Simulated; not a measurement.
# Charge state 0 of Mg_Si in Si3N4 (P6_3/m)

Wanted: the geometry of Mg_Si at charge 0 in Si3N4 (P6_3/m), and the states that it brings. We take a cell of 126 host atoms with 1 Si taken out and 1 Mg put in.

Method: plane-wave PAW DFT, PBEsol; relaxation and single points of a defect supercell.

### 1. The starting structure

The cell holds 126 atoms: 53 Si, 72 N and 1 Mg. Cell: a = 13.206 Å, b = 13.206 Å, c = 8.731 Å, α = 90.0°, β = 90.0°, γ = 120.0°. It derives from Si3N4 (space group P6_3/m). Nearest the centre at fractional (0.353, 0.473, 0.583): Mg44 at 0.00 Å, N62 at 1.73 Å, N113 at 1.74 Å, N71 at 1.74 Å, N67 at 1.74 Å, Si86 at 2.91 Å, Si2 at 2.91 Å, Si56 at 3.00 Å.

Known beforehand: the electronic dielectric constant, (4.29, 4.29, 4.37), and the static one, (8.29, 8.29, 8.25), from a response run on this crystal (DFPT, PBEsol) at that run's own cell.

The cell's shortest repeat is 8.7 Å.

The run is spin-polarised, with the moment locked to 2 μB.

### 2. Relaxation, PBEsol

Each atom starts 0.05 Å or so off its site in a random direction: a symmetric start keeps its symmetry, and would miss off-centre moves and Jahn–Teller distortions. Forces are taken at one point at (¼, ¼, ¼). The moment is locked at 2 μB to get this spin state; other moments, where tried, are runs of their own.

q0_M2.relax/input.yaml reads:

```yaml
crystal:
  lattice:
    - [11.43668588, 6.60297367, 0.0]
    - [-11.43668588, 6.60297367, 0.0]
    - [0.0, 0.0, 8.73076733]
  atoms:
    - { symbol: Si, position: [0.01950046, 0.80655545, 0.25] }
    - { symbol: Si, position: [0.3528338, 0.47322211, 0.25] }
    - { symbol: Si, position: [0.68616713, 0.13988878, 0.25] }
    - { symbol: Si, position: [0.21294502, 0.01950046, 0.08333333] }
    - { symbol: Si, position: [0.54627835, 0.68616713, 0.08333333] }
    - { symbol: Si, position: [0.87961168, 0.3528338, 0.08333333] }
    - { symbol: Si, position: [0.13988878, 0.45372165, 0.08333333] }
    - { symbol: Si, position: [0.47322211, 0.12038832, 0.08333333] }
    - { symbol: Si, position: [0.80655545, 0.78705498, 0.08333333] }
    - { symbol: Si, position: [0.19344455, 0.21294502, 0.25] }
    - { symbol: Si, position: [0.52677789, 0.87961168, 0.25] }
    - { symbol: Si, position: [0.86011122, 0.54627835, 0.25] }
    - { symbol: Si, position: [0.12038832, 0.6471662, 0.25] }
    - { symbol: Si, position: [0.45372165, 0.31383287, 0.25] }
    - { symbol: Si, position: [0.78705498, 0.98049954, 0.25] }
    - { symbol: Si, position: [0.31383287, 0.86011122, 0.08333333] }
    - { symbol: Si, position: [0.6471662, 0.52677789, 0.08333333] }
    - { symbol: Si, position: [0.98049954, 0.19344455, 0.08333333] }
    - { symbol: "N", position: [0.0, 0.66666667, 0.25] }
    - { symbol: "N", position: [0.33333333, 0.33333333, 0.25] }
    - { symbol: "N", position: [0.66666667, 0.0, 0.25] }
    - { symbol: "N", position: [0.0, 0.33333333, 0.08333333] }
    - { symbol: "N", position: [0.33333333, 0.0, 0.08333333] }
    - { symbol: "N", position: [0.66666667, 0.66666667, 0.08333333] }
    - { symbol: "N", position: [0.21345843, 0.45653274, 0.25] }
    - { symbol: "N", position: [0.54679176, 0.12319941, 0.25] }
    - { symbol: "N", position: [0.8801251, 0.78986608, 0.25] }
    - { symbol: "N", position: [0.09025902, 0.8801251, 0.08333333] }
    - { symbol: "N", position: [0.42359235, 0.54679176, 0.08333333] }
    - { symbol: "N", position: [0.75692569, 0.21345843, 0.08333333] }
    - { symbol: "N", position: [0.12319941, 0.57640765, 0.08333333] }
    - { symbol: "N", position: [0.45653274, 0.24307431, 0.08333333] }
    - { symbol: "N", position: [0.78986608, 0.90974098, 0.08333333] }
    - { symbol: "N", position: [0.21013392, 0.09025902, 0.25] }
    - { symbol: "N", position: [0.54346726, 0.75692569, 0.25] }
    - { symbol: "N", position: [0.87680059, 0.42359235, 0.25] }
    - { symbol: "N", position: [0.1198749, 0.21013392, 0.08333333] }
    - { symbol: "N", position: [0.45320824, 0.87680059, 0.08333333] }
    - { symbol: "N", position: [0.78654157, 0.54346726, 0.08333333] }
    - { symbol: "N", position: [0.24307431, 0.78654157, 0.25] }
    - { symbol: "N", position: [0.57640765, 0.45320824, 0.25] }
    - { symbol: "N", position: [0.90974098, 0.1198749, 0.25] }
    - { symbol: Si, position: [0.01950046, 0.80655545, 0.58333333] }
    - { symbol: Mg, position: [0.3528338, 0.47322211, 0.58333333] }
    - { symbol: Si, position: [0.68616713, 0.13988878, 0.58333333] }
    - { symbol: Si, position: [0.21294502, 0.01950046, 0.41666667] }
    - { symbol: Si, position: [0.54627835, 0.68616713, 0.41666667] }
    - { symbol: Si, position: [0.87961168, 0.3528338, 0.41666667] }
    - { symbol: Si, position: [0.13988878, 0.45372165, 0.41666667] }
    - { symbol: Si, position: [0.47322211, 0.12038832, 0.41666667] }
    - { symbol: Si, position: [0.80655545, 0.78705498, 0.41666667] }
    - { symbol: Si, position: [0.19344455, 0.21294502, 0.58333333] }
    - { symbol: Si, position: [0.52677789, 0.87961168, 0.58333333] }
    - { symbol: Si, position: [0.86011122, 0.54627835, 0.58333333] }
    - { symbol: Si, position: [0.12038832, 0.6471662, 0.58333333] }
    - { symbol: Si, position: [0.45372165, 0.31383287, 0.58333333] }
    - { symbol: Si, position: [0.78705498, 0.98049954, 0.58333333] }
    - { symbol: Si, position: [0.31383287, 0.86011122, 0.41666667] }
    - { symbol: Si, position: [0.6471662, 0.52677789, 0.41666667] }
    - { symbol: Si, position: [0.98049954, 0.19344455, 0.41666667] }
    - { symbol: "N", position: [0.0, 0.66666667, 0.58333333] }
    - { symbol: "N", position: [0.33333333, 0.33333333, 0.58333333] }
    - { symbol: "N", position: [0.66666667, 0.0, 0.58333333] }
    - { symbol: "N", position: [0.0, 0.33333333, 0.41666667] }
    - { symbol: "N", position: [0.33333333, 0.0, 0.41666667] }
    - { symbol: "N", position: [0.66666667, 0.66666667, 0.41666667] }
    - { symbol: "N", position: [0.21345843, 0.45653274, 0.58333333] }
    - { symbol: "N", position: [0.54679176, 0.12319941, 0.58333333] }
    - { symbol: "N", position: [0.8801251, 0.78986608, 0.58333333] }
    - { symbol: "N", position: [0.09025902, 0.8801251, 0.41666667] }
    - { symbol: "N", position: [0.42359235, 0.54679176, 0.41666667] }
    - { symbol: "N", position: [0.75692569, 0.21345843, 0.41666667] }
    - { symbol: "N", position: [0.12319941, 0.57640765, 0.41666667] }
    - { symbol: "N", position: [0.45653274, 0.24307431, 0.41666667] }
    - { symbol: "N", position: [0.78986608, 0.90974098, 0.41666667] }
    - { symbol: "N", position: [0.21013392, 0.09025902, 0.58333333] }
    - { symbol: "N", position: [0.54346726, 0.75692569, 0.58333333] }
    - { symbol: "N", position: [0.87680059, 0.42359235, 0.58333333] }
    - { symbol: "N", position: [0.1198749, 0.21013392, 0.41666667] }
    - { symbol: "N", position: [0.45320824, 0.87680059, 0.41666667] }
    - { symbol: "N", position: [0.78654157, 0.54346726, 0.41666667] }
    - { symbol: "N", position: [0.24307431, 0.78654157, 0.58333333] }
    - { symbol: "N", position: [0.57640765, 0.45320824, 0.58333333] }
    - { symbol: "N", position: [0.90974098, 0.1198749, 0.58333333] }
    - { symbol: Si, position: [0.01950046, 0.80655545, 0.91666667] }
    - { symbol: Si, position: [0.3528338, 0.47322211, 0.91666667] }
    - { symbol: Si, position: [0.68616713, 0.13988878, 0.91666667] }
    - { symbol: Si, position: [0.21294502, 0.01950046, 0.75] }
    - { symbol: Si, position: [0.54627835, 0.68616713, 0.75] }
    - { symbol: Si, position: [0.87961168, 0.3528338, 0.75] }
    - { symbol: Si, position: [0.13988878, 0.45372165, 0.75] }
    - { symbol: Si, position: [0.47322211, 0.12038832, 0.75] }
    - { symbol: Si, position: [0.80655545, 0.78705498, 0.75] }
    - { symbol: Si, position: [0.19344455, 0.21294502, 0.91666667] }
    - { symbol: Si, position: [0.52677789, 0.87961168, 0.91666667] }
    - { symbol: Si, position: [0.86011122, 0.54627835, 0.91666667] }
    - { symbol: Si, position: [0.12038832, 0.6471662, 0.91666667] }
    - { symbol: Si, position: [0.45372165, 0.31383287, 0.91666667] }
    - { symbol: Si, position: [0.78705498, 0.98049954, 0.91666667] }
    - { symbol: Si, position: [0.31383287, 0.86011122, 0.75] }
    - { symbol: Si, position: [0.6471662, 0.52677789, 0.75] }
    - { symbol: Si, position: [0.98049954, 0.19344455, 0.75] }
    - { symbol: "N", position: [0.0, 0.66666667, 0.91666667] }
    - { symbol: "N", position: [0.33333333, 0.33333333, 0.91666667] }
    - { symbol: "N", position: [0.66666667, 0.0, 0.91666667] }
    - { symbol: "N", position: [0.0, 0.33333333, 0.75] }
    - { symbol: "N", position: [0.33333333, 0.0, 0.75] }
    - { symbol: "N", position: [0.66666667, 0.66666667, 0.75] }
    - { symbol: "N", position: [0.21345843, 0.45653274, 0.91666667] }
    - { symbol: "N", position: [0.54679176, 0.12319941, 0.91666667] }
    - { symbol: "N", position: [0.8801251, 0.78986608, 0.91666667] }
    - { symbol: "N", position: [0.09025902, 0.8801251, 0.75] }
    - { symbol: "N", position: [0.42359235, 0.54679176, 0.75] }
    - { symbol: "N", position: [0.75692569, 0.21345843, 0.75] }
    - { symbol: "N", position: [0.12319941, 0.57640765, 0.75] }
    - { symbol: "N", position: [0.45653274, 0.24307431, 0.75] }
    - { symbol: "N", position: [0.78986608, 0.90974098, 0.75] }
    - { symbol: "N", position: [0.21013392, 0.09025902, 0.91666667] }
    - { symbol: "N", position: [0.54346726, 0.75692569, 0.91666667] }
    - { symbol: "N", position: [0.87680059, 0.42359235, 0.91666667] }
    - { symbol: "N", position: [0.1198749, 0.21013392, 0.75] }
    - { symbol: "N", position: [0.45320824, 0.87680059, 0.75] }
    - { symbol: "N", position: [0.78654157, 0.54346726, 0.75] }
    - { symbol: "N", position: [0.24307431, 0.78654157, 0.91666667] }
    - { symbol: "N", position: [0.57640765, 0.45320824, 0.91666667] }
    - { symbol: "N", position: [0.90974098, 0.1198749, 0.91666667] }
  host:
    repeats: [1, 1, 3]
    atoms:
      - { symbol: Si, position: [0.01950046, 0.80655545, 0.75] }
      - { symbol: Si, position: [0.3528338, 0.47322211, 0.75] }
      # ... 40 more atoms of the perfect host
basis:
  ecutwfc: 420
  xc_grid: 2
hamiltonian:
  xc: pbesol
  pseudopotentials: { kind: paw, paw: { folder: soft_1 }, xc_functional: pbe }
kpoints:
  mp_grid: { grid: [1, 1, 1], shift: [0.25, 0.25, 0.25] }
magnetization:
  spin_polarized: true
  initial_magnetization: 2
  spin_locking: { lock_magnetization: hard }
scf:
  occupations: { method: fixed }
  max_iter: 100
output:
  forces: true
  charged_corrections:
    epsilon: [4.29, 4.29, 4.37]
    static_epsilon: [8.29, 8.29, 8.25]
    defect_position: [0.352834, 0.473222, 0.583333]
relax:
  f_tol: 0.02
  max_steps: 80
  random_displacement: { amplitude: 0.05, seed: 2772 }
checkpoint:
  write: "../q0_M2.relax.run"
  compress: false
  write_wavefunctions: true
  write_every: 100000
```

On the command line:

```console
dft run input.yaml --threads 4 --pin off --max-ram 15073MiB --backend cpu --events-out ev --progress --plain --runs-dir out
```

Numbers of over 12 decimals in the logs are rounded to 6 here.

Log:

```text
[... repeated set-up lines and file paths are left out, and long positions are rounded to six places ...]
Engine: dft, aarch64-unknown-linux-gnu
Pseudopotentials: kind: paw
Pseudopotential: Si, paw, valence charge 4, recommended cutoff 420 eV (normal), soft_1/Si.paw
Pseudopotential: N, paw, valence charge 5, recommended cutoff 420 eV (normal), soft_1/N.paw
Pseudopotential: Mg, paw, valence charge 10, recommended cutoff 420 eV (normal), soft_1/Mg.paw
Functional definition: PBEsol
  exchange = pbesol_x
  correlation = pbesol_c
Crystal: 126 atoms, lattice volume = 1318.628 Å³
Basis set: ecut = 420 eV, 25805 PW (Γ), exchange–correlation on 180×180×120 points (8 copies of the dense FFT grid, shifted against one another)
Bands: 418, of which v1, the nominal top of the filled ones, is band 291 counted from 1 (290 counted from 0)
Symmetry: 1 space group operations
k-points: 1
Non-local potential: Si, projectors of the file, l = 0: 2, l = 1: 2, l = 2: 1
Non-local potential: N, projectors of the file, l = 0: 2, l = 1: 2, l = 2: 1
Non-local potential: Mg, projectors of the file, l = 0: 3, l = 1: 2, l = 2: 1
PAW form: soft (Blöchl's): semilocal exchange-correlation on the pseudo side does not see the compensation charge
PAW frozen core: Si, regenerated for the run's functional, and the local potential with it (the file was generated under x = pbe(κ = 0.804, μ = 0.219515), c = pbe(β = 0.066725))
PAW frozen core: N, regenerated for the run's functional, and the local potential with it (the file was generated under x = pbe(κ = 0.804, μ = 0.219515), c = pbe(β = 0.066725))
PAW frozen core: Mg, regenerated for the run's functional, and the local potential with it (the file was generated under x = pbe(κ = 0.804, μ = 0.219515), c = pbe(β = 0.066725))
PAW one-centre angular grid: Si, 110 points (default); XC on 64 Gauss nodes
PAW one-centre angular grid: N, 110 points (default); XC on 64 Gauss nodes
PAW one-centre angular grid: Mg, 110 points (default); XC on 64 Gauss nodes
Initial density: superposition of atomic densities (chi_scale 0.1, normalization cell, long waves kept (reshape's long-wave potential 0.27 eV rms))
Starting moments: Σ|m| = 2 μB on 126 of 126 sites
Initial wavefunctions: pseudopotential atomic-orbital guess
Functional: x = pbesol(κ = 0.804, μ = 0.123457), c = pbesol(β = 0.046)
SCF iter   1: F=—  HF=-62343.113433 eV  |F-HF|=—  |Δ(HF+E_count)|=         —  Δρ=7.44e-2 (↑7.44e-2 ↓7.34e-2)  dr2=3.21e2  dr2_m=1.48e-1  M=2.000 μB ∫|m|=2.014 μB  β_m=0.30  ethr=3.10e-3  ⟨swp⟩=6.0  Hψ=3296  notcnv=0  defer=248
preconditioner: auto → Resta (q_TF=auto, 2.381 Å⁻¹)  ε∞=3.6  [insulator: Δε(μ)=0.059 eV  Ē_g=15.317 eV  n_scr=282 (ndim 8)  ℏωp=24.5 eV  f_vac=0.010  ε∞_Penn≈3.6]
spin=Collinear: Resta preconditioning applied to the charge; magnetization (m = ρ↑ − ρ↓) channel mixes plain (no charge-response kernel on spin).
SCF iter   2: F=—  HF=-62267.086452 eV  |F-HF|=—  |Δ(HF+E_count)|=    7.60e1  Δρ=3.85e-2 (↑3.85e-2 ↓3.79e-2)  dr2=8.25e1  dr2_m=1.28e-1  M=2.000 μB ∫|m|=2.198 μB  β_m=0.44  ethr=3.10e-3  ⟨swp⟩=3.5  Hψ=1438  notcnv=0  defer=247
SCF iter   3: F=—  HF=-62244.542254 eV  |F-HF|=—  |Δ(HF+E_count)|=    2.25e1  Δρ=1.67e-2 (↑1.45e-2 ↓1.67e-2)  dr2=7.68e0  dr2_m=1.73e-1  M=2.000 μB ∫|m|=2.500 μB  β_m=0.57  ethr=3.10e-3  ⟨swp⟩=3.5  Hψ=1190  notcnv=0  defer=250
SCF iter   4: F=—  HF=-62243.891782 eV  |F-HF|=—  |Δ(HF+E_count)|=   6.50e-1  Δρ=1.09e-2 (↑6.91e-3 ↓1.09e-2)  dr2=4.01e0  dr2_m=1.66e-1  M=2.000 μB ∫|m|=2.222 μB  β_m=0.59  ethr=1.32e-3  ⟨swp⟩=3.0  Hψ=1298  notcnv=0  defer=250
SCF iter   5: F=—  HF=-62243.444204 eV  |F-HF|=—  |Δ(HF+E_count)|=   4.48e-1  Δρ=4.14e-3 (↑2.40e-3 ↓4.14e-3)  dr2=6.90e-1  dr2_m=2.42e-2  M=2.000 μB ∫|m|=2.193 μB  β_m=0.52  ethr=6.88e-4  ⟨swp⟩=3.0  Hψ=1041  notcnv=0  defer=250
SCF iter   6: F=—  HF=-62243.405275 eV  |F-HF|=—  |Δ(HF+E_count)|=   3.89e-2  Δρ=3.27e-3 (↑9.64e-4 ↓3.27e-3)  dr2=3.06e-1  dr2_m=2.95e-2  M=2.000 μB ∫|m|=2.183 μB  β_m=0.52  ethr=1.19e-4  ⟨swp⟩=2.5  Hψ=1167  notcnv=0  defer=250
SCF iter   7: F=—  HF=-62243.398410 eV  |F-HF|=—  |Δ(HF+E_count)|=   6.86e-3  Δρ=1.45e-3 (↑6.46e-4 ↓1.45e-3)  dr2=6.64e-2  dr2_m=5.81e-3  M=2.000 μB ∫|m|=2.165 μB  β_m=0.58  ethr=5.26e-5  ⟨swp⟩=2.5  Hψ=1030  notcnv=0  defer=250
SCF iter   8: F=—  HF=-62243.407255 eV  |F-HF|=—  |Δ(HF+E_count)|=   8.84e-3  Δρ=7.82e-4 (↑3.55e-4 ↓7.82e-4)  dr2=2.36e-2  dr2_m=1.18e-3  M=2.000 μB ∫|m|=2.153 μB  β_m=0.54  ethr=1.14e-5  ⟨swp⟩=3.5  Hψ=1043  notcnv=0  defer=250
SCF iter   9: F=—  HF=-62243.409923 eV  |F-HF|=—  |Δ(HF+E_count)|=   2.67e-3  Δρ=4.42e-4 (↑1.66e-4 ↓4.42e-4)  dr2=7.34e-3  dr2_m=4.05e-4  M=2.000 μB ∫|m|=2.148 μB  β_m=0.52  ethr=4.06e-6  ⟨swp⟩=2.5  Hψ=1040  notcnv=0  defer=250
SCF iter  10: F=—  HF=-62243.410248 eV  |F-HF|=—  |Δ(HF+E_count)|=   3.25e-4  Δρ=1.17e-4 (↑7.76e-5 ↓1.17e-4)  dr2=7.89e-4  dr2_m=1.88e-5  M=2.000 μB ∫|m|=2.145 μB  β_m=0.57  ethr=1.26e-6  ⟨swp⟩=2.0  Hψ=1271  notcnv=0  defer=250
SCF iter  11: F=—  HF=-62243.411021 eV  |F-HF|=—  |Δ(HF+E_count)|=   7.73e-4  Δρ=1.11e-4 (↑4.33e-5 ↓1.11e-4)  dr2=4.46e-4  dr2_m=2.67e-5  M=2.000 μB ∫|m|=2.144 μB  β_m=0.54  ethr=1.36e-7  ⟨swp⟩=2.0  Hψ=1037  notcnv=0  defer=250
[...]
SCF 1 converged in 15 iterations: F = -62243.411289 eV  dr2 = 1.41e-6
  greatest PAW one-centre occupation: 1.001 electrons in one spin orbital (limit 2), on the Mg atom at site 43 (counted from 0), in its partial waves of l = 1
relax step   1: F+E_penalty+E_count = -62243.41128891 eV  Δ(F+E_penalty+E_count) = +0.000e0 eV  max|allowed force component| = 5.265e0 eV/Å  Δτ_max = 0.0000 Å  (15 SCF iters, dr2 threshold 1.00e-5 eV, accepted)
[...]
relax step   2: F+E_penalty+E_count = -62247.50195043 eV  Δ(F+E_penalty+E_count) = -4.091e0 eV  max|allowed force component| = 2.839e0 eV/Å  Δτ_max = 0.0857 Å  (9 SCF iters, dr2 threshold 1.00e-4 eV, accepted)
relax step   3: F+E_penalty+E_count = -62249.69454632 eV  Δ(F+E_penalty+E_count) = -2.193e0 eV  max|allowed force component| = 6.165e-1 eV/Å  Δτ_max = 0.2000 Å  (10 SCF iters, dr2 threshold 1.00e-4 eV, accepted)
relax step   4: F+E_penalty+E_count = -62249.73194649 eV  Δ(F+E_penalty+E_count) = -3.740e-2 eV  max|allowed force component| = 4.710e-1 eV/Å  Δτ_max = 0.1802 Å  (11 SCF iters, dr2 threshold 2.38e-5 eV, accepted)
relax step   5: F+E_penalty+E_count = -62249.82632992 eV  Δ(F+E_penalty+E_count) = -9.438e-2 eV  max|allowed force component| = 6.750e-2 eV/Å  Δτ_max = 0.0638 Å  (10 SCF iters, dr2 threshold 1.39e-5 eV, accepted)
relax step   6: F+E_penalty+E_count = -62249.82745714 eV  Δ(F+E_penalty+E_count) = -1.127e-3 eV  max|allowed force component| = 9.654e-2 eV/Å  Δτ_max = 0.0159 Å  (11 SCF iters, accepted)
relax step   7: F+E_penalty+E_count = -62249.82865068 eV  Δ(F+E_penalty+E_count) = -1.194e-3 eV  max|allowed force component| = 2.942e-2 eV/Å  Δτ_max = 0.0162 Å  (9 SCF iters, dr2 threshold 5.83e-7 eV, accepted)
[...]
relax step   8: F+E_penalty+E_count = -62249.82894152 eV  Δ(F+E_penalty+E_count) = -2.908e-4 eV  max|allowed force component| = 3.757e-3 eV/Å  Δτ_max = 0.0043 Å  (8 SCF iters, accepted)
NSCF: frozen V_eff on 1 k-points
the band table was solved once a step of the walk had ended and its energy, with any forces and stress, was formed, with the checks that follow a solve (4384 applications of the Hamiltonian). They found nothing against the state; [...]
SCF converged after 8 iterations
Stability checked in part: among states of this total moment the steps that led to this state did not find it unstable. No probe was made; neither looks for a lower state of another moment (fixed_total_moment; see scf.lower_state_search)
Magnetization: 2.0000 μB (292.0000 up, 290.0000 down)
Absolute magnetization: 2.1528 μB (∫|ρ↑−ρ↓|, with the PAW one-centre terms)
Spin contamination: 0.0032 ħ² per cell (⟨S²⟩ above its minimum at these occupations)
Per-site moments (μB) at R_I (Å): [(-3.195363452617634e-5, 0.712517), (-0.000156971, 0.684494), (3.672182795136253e-5, 0.711115), [... 123 left out ...]
Free energy (F): -62249.828942 eV
Harris-Foulkes:  -62249.828942 eV  (|F-HF|=4.69e-9)
Internal energy: -62249.828942 eV  (E = F + TS)
E sigma→0 (E₀):  -62249.828942 eV
Fermi energy:    7.860031 (↑ 7.860031, ↓ 7.836757) eV
--- Per-component energies (eV) ---
  E_band       = 158.046454
  E_kinetic    = 11985.809898
  E_local      = -20106.601120  (includes V_loc(G=0)·N_el)
  E_nonlocal   = 3852.087606
  E_hartree    = 7091.223726
  E_xc         = -7346.710587
  E_vxc        = -8120.659592  (∫ρ·V_xc dr)
  E_paw        = -35585.815821  (= ΣΔE_a)
  E_vpaw       = -1635.101733  (= ΣTr[D̂ρ^β])
  E_aug_tail   = 0.064452  (compensation charges beyond the density's cutoff)
  E_ewald      = -22143.641789
  E_core_change = 3.754694  (= ΣΔE_core)
  E_smearing   = -0.000000  (= −TS)
  E_closure    = 0.000000  (closes the sum)
  Σ components = -62249.828942   (vs F -62249.828942, Δ=0.00e0)
--- Forces (eV/Å), atoms counted from 1 ---
  atom   1  Si    -0.00115979     0.00045158     0.00003332
  atom   2  Si     0.00198249    -0.00264004     0.00317632
  [... 41 atoms left out ...]
  atom  44  Mg     0.00073698     0.00096670    -0.00037489
  [... 2 atoms left out ...]
  atom  47  Si     0.00026514    -0.00015736     0.00236444
  [... 4 atoms left out ...]
  atom  52  Si     0.00312795     0.00132531    -0.00048974
  [... 3 atoms left out ...]
  atom  56  Si     0.00143850    -0.00234150    -0.00086196
  [... 5 atoms left out ...]
  atom  62  N     -0.00188527    -0.00118347     0.00165550
  [... 4 atoms left out ...]
  atom  67  N     -0.00115914    -0.00093192     0.00031778
  [... 3 atoms left out ...]
  atom  71  N     -0.00039722    -0.00248853    -0.00375666
  [... 14 atoms left out ...]
  atom  86  Si     0.00081991    -0.00343831    -0.00233863
  [... 26 atoms left out ...]
  atom 113  N      0.00018129    -0.00078090     0.00267039
  [... 13 atoms left out ...]
  max |Σ_I F_I| component: 7.49e-5 eV/Å
--- Band table (eV) ---
  k-point 0 ↑: bands = ["-63.7312", "-30.7021", "-30.6957", "-30.6926", [... 410 left out ...] "17.1758", "17.1866", "17.2054", "17.2283"]
  k-point 0 ↓: bands = ["-63.7329", "-30.7040", "-30.6974", "-30.6947", [... 410 left out ...] "17.1874", "17.1986", "17.2158", "17.2374"]
--- Relaxed structure (8 steps of the walk, 8 accepted, 0 SCFs on fresh bases) ---
  F+E_penalty+E_count = -62249.82894152 eV   max|allowed force component| = 3.757e-3 eV/Å
  atoms:
    - { symbol: Si, position: [0.018941, 0.805687, 0.248876] }
    - { symbol: Si, position: [0.353627, 0.476897, 0.249921] }
    [... 41 atoms left out ...]
    - { symbol: Mg, position: [0.357496, 0.475925, 0.583152] }
    [... 2 atoms left out ...]
    - { symbol: Si, position: [0.549682, 0.689072, 0.413079] }
    [... 4 atoms left out ...]
    - { symbol: Si, position: [0.188917, 0.204417, 0.583442] }
    [... 3 atoms left out ...]
    - { symbol: Si, position: [0.456851, 0.311282, 0.583419] }
    [... 5 atoms left out ...]
    - { symbol: N, position: [0.330189, 0.315434, 0.583530] }
    [... 4 atoms left out ...]
    - { symbol: N, position: [0.199586, 0.452929, 0.583327] }
    [... 3 atoms left out ...]
    - { symbol: N, position: [0.434996, 0.554145, 0.397242] }
    [... 14 atoms left out ...]
    - { symbol: Si, position: [0.353543, 0.476853, 0.916651] }
    [... 26 atoms left out ...]
    - { symbol: N, position: [0.434987, 0.554056, 0.769236] }
    [... 13 atoms left out ...]
```

It took 12 min on 4 threads of Arm Neoverse V1, shared host; peak memory 5.6 GiB; 47 min of CPU time.

(Continued in part 2 of 2.)

[Logs are printed without paths, hosts, clocks, repeated set-up lines and the standing remarks that a program may print on its own settings, such as how far it seeks lower states.]

[Hosts, paths, dates, database ids (printed as entryN), source tags and the programs' standing remarks are cut or masked in the printed files.]

[A defect's name tells the site on which it was built; relaxed atoms can leave that site.]

[For some hosts the program warned that the k-mesh of the response run may be too coarse for force constants and the static dielectric constant; such warnings are not shown here.]
